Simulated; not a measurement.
Records of electronic-structure calculations.

```cif
data_ba2n
_symmetry_space_group_name_H-M 'R-3m:H'
_symmetry_Int_Tables_number 166
_cell_length_a 3.9260
_cell_length_b 3.9260
_cell_length_c 22.4739
_cell_angle_alpha 90.000
_cell_angle_beta 90.000
_cell_angle_gamma 120.000
_cell_volume 299.99
loop_
_atom_site_label
_atom_site_type_symbol
_atom_site_symmetry_multiplicity
_atom_site_Wyckoff_symbol
_atom_site_fract_x
_atom_site_fract_y
_atom_site_fract_z
_atom_site_occupancy
Ba1 Ba 6 c 0.33333 0.66667 0.93422 1
N1 N 3 a 0.00000 0.00000 0.00000 1
_calc_subject 'Phonons of Ba2N (R-3m)'
_calc_method 'DFT PBEsol, scalar-relativistic, plane waves, PAW'
_calc_program 'unnamed code'
_calc_settings_of_one_run 'cutoff 420 eV, 6×6×6 k-mesh, Methfessel-Paxton occupations, smearing width 0.2 eV, 2×2×2 q-mesh'
_calc_cost '11 runs, 44 min in all on 4 threads of Intel Xeon 6975P-C (Granite Rapids), shared host (the runs of this entry)'
_calc_notes 'This run has no spin polarisation although its electron count is odd. The program’s warnings: vibrations at or below zero.'
_calc_phonon_run_of_the_rows_without_a_label_of_their_own 'PBEsol, q 2×2×2, k 6×6×6'
_calc_softest_mode_on_the_q_mesh '5.6 cm⁻¹ at q = (0.5, 0.5, 0.5)'
_calc_highest_frequency_solved_or_plainly_interpolated '336 cm⁻¹'
_calc_mean_coupling_lambda_at_the_supercell_s_wavevectors_pbesol_k_8x8x8_width_0p298_ev '0.468; 0.465 on the denser mesh 12×12×12'
```

[Logs are printed without paths, hosts, clocks, repeated set-up lines and the standing remarks that a program may print on its own settings, such as how far it seeks lower states.]

[Hosts, paths, dates, database ids (printed as entryN), source tags and the programs' standing remarks are cut or masked in the printed files.]
